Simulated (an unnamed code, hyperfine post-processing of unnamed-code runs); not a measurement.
# Reading the 7Li spectrum of LiCoPO4

Calculated values: DFT, PBEsol+U, plane-wave PAW, default files (PAW set soft_2), collinear spin, scalar-relativistic (unnamed code), contact and point-dipole shifts scaled to 320 K with Θ = 0 K (a pure Curie law); spin-only moments, above the ordering temperature.

```cif
data_structure
_symmetry_space_group_name_H-M 'P 1'
_symmetry_Int_Tables_number 1
_cell_length_a 7.5740
_cell_length_b 4.8057
_cell_length_c 9.2635
_cell_angle_alpha 90.000
_cell_angle_beta 105.390
_cell_angle_gamma 90.000
_cell_volume 325.09
loop_
_atom_site_label
_atom_site_type_symbol
_atom_site_fract_x
_atom_site_fract_y
_atom_site_fract_z
_atom_site_occupancy
Co1 Co 0.19313 0.03465 0.33393 1
Co2 Co 0.80687 0.03465 0.66607 1
Co3 Co 0.19308 0.53493 0.83396 1
Co4 Co 0.80692 0.53493 0.16604 1
P5 P 0.76791 0.98156 0.33312 1
P6 P 0.76798 0.48141 0.83314 1
P7 P 0.23202 0.48141 0.16686 1
P8 P 0.23209 0.98156 0.66688 1
O9 O 0.80291 0.29885 0.34680 1
O10 O 0.80304 0.79874 0.84690 1
O11 O 0.19696 0.79874 0.15310 1
O12 O 0.19709 0.29885 0.65320 1
O13 O 0.95580 0.82723 0.34488 1
O14 O 0.95584 0.32705 0.84490 1
O15 O 0.04416 0.32705 0.15510 1
O16 O 0.04420 0.82723 0.65512 1
O17 O 0.68605 0.88301 0.46095 1
O18 O 0.68606 0.38295 0.96095 1
O19 O 0.31394 0.38295 0.03905 1
O20 O 0.31395 0.88301 0.53905 1
O21 O 0.34817 0.38567 0.32322 1
O22 O 0.34831 0.88561 0.82319 1
O23 O 0.65169 0.88561 0.17681 1
O24 O 0.65183 0.38567 0.67678 1
Li25 Li 0.00000 0.53368 0.50000 1
Li26 Li 0.00000 0.03359 0.00000 1
Li27 Li 0.50000 0.59281 0.50000 1
Li28 Li 0.50000 0.09289 0.00000 1
```

7Li MAS at 11.7 T (193.6 MHz), 60 kHz, 320 K; contact and dipolar shift alone, no orbital or quadrupolar part; lines under 1.5 % of the strongest are left out. NMR lines, with heights relative to the strongest:

```csv
position (ppm),intensity
-955.3,4.1
-779.2,1.6
-645.4,15
-469.4,11
-335.5,52
-159.5,30
-25.6,55
150.4,100
284.2,40
460.3,42
594.1,19
770.2,6.2
904.0,5.4
```

Q: Find the isotropic shifts among the lines and assign them to the Li sites.

Sidebands are spaced by 310 ppm (the spinning rate over the resonance of 193.6 MHz). An isotropic line need not be the tallest: it is the area-weighted centre of its own family of sidebands, and the one that stays put when the rate is changed. Isotropic shifts: -26 ppm for atom 25 and the 1 atom equivalent to it (4 Co through links of 93 to 95° (4) and 113° (2)), reduced anisotropy 847 ppm; 150 ppm for atom 27 and the 1 atom equivalent to it (4 Co through links of 104° (2) and 125° (2)), reduced anisotropy -613 ppm. The families' total areas stand as 1:1; where areas are equal the match rests on the calculation.

The run (unnamed code, SCF and fields at the nuclei, PBEsol+U, spin-polarised, LiCoPO4, 28 atoms, k-mesh 3×4×3, cutoff 420 eV) took 78 s on 4 threads of Intel Xeon 6975P-C (Granite Rapids), shared host.

[Logs are printed without paths, hosts, clocks, repeated set-up lines and the standing remarks that a program may print on its own settings, such as how far it seeks lower states.]

[Hosts, paths, dates, database ids (printed as entryN), source tags and the programs' standing remarks are cut or masked in the printed files.]
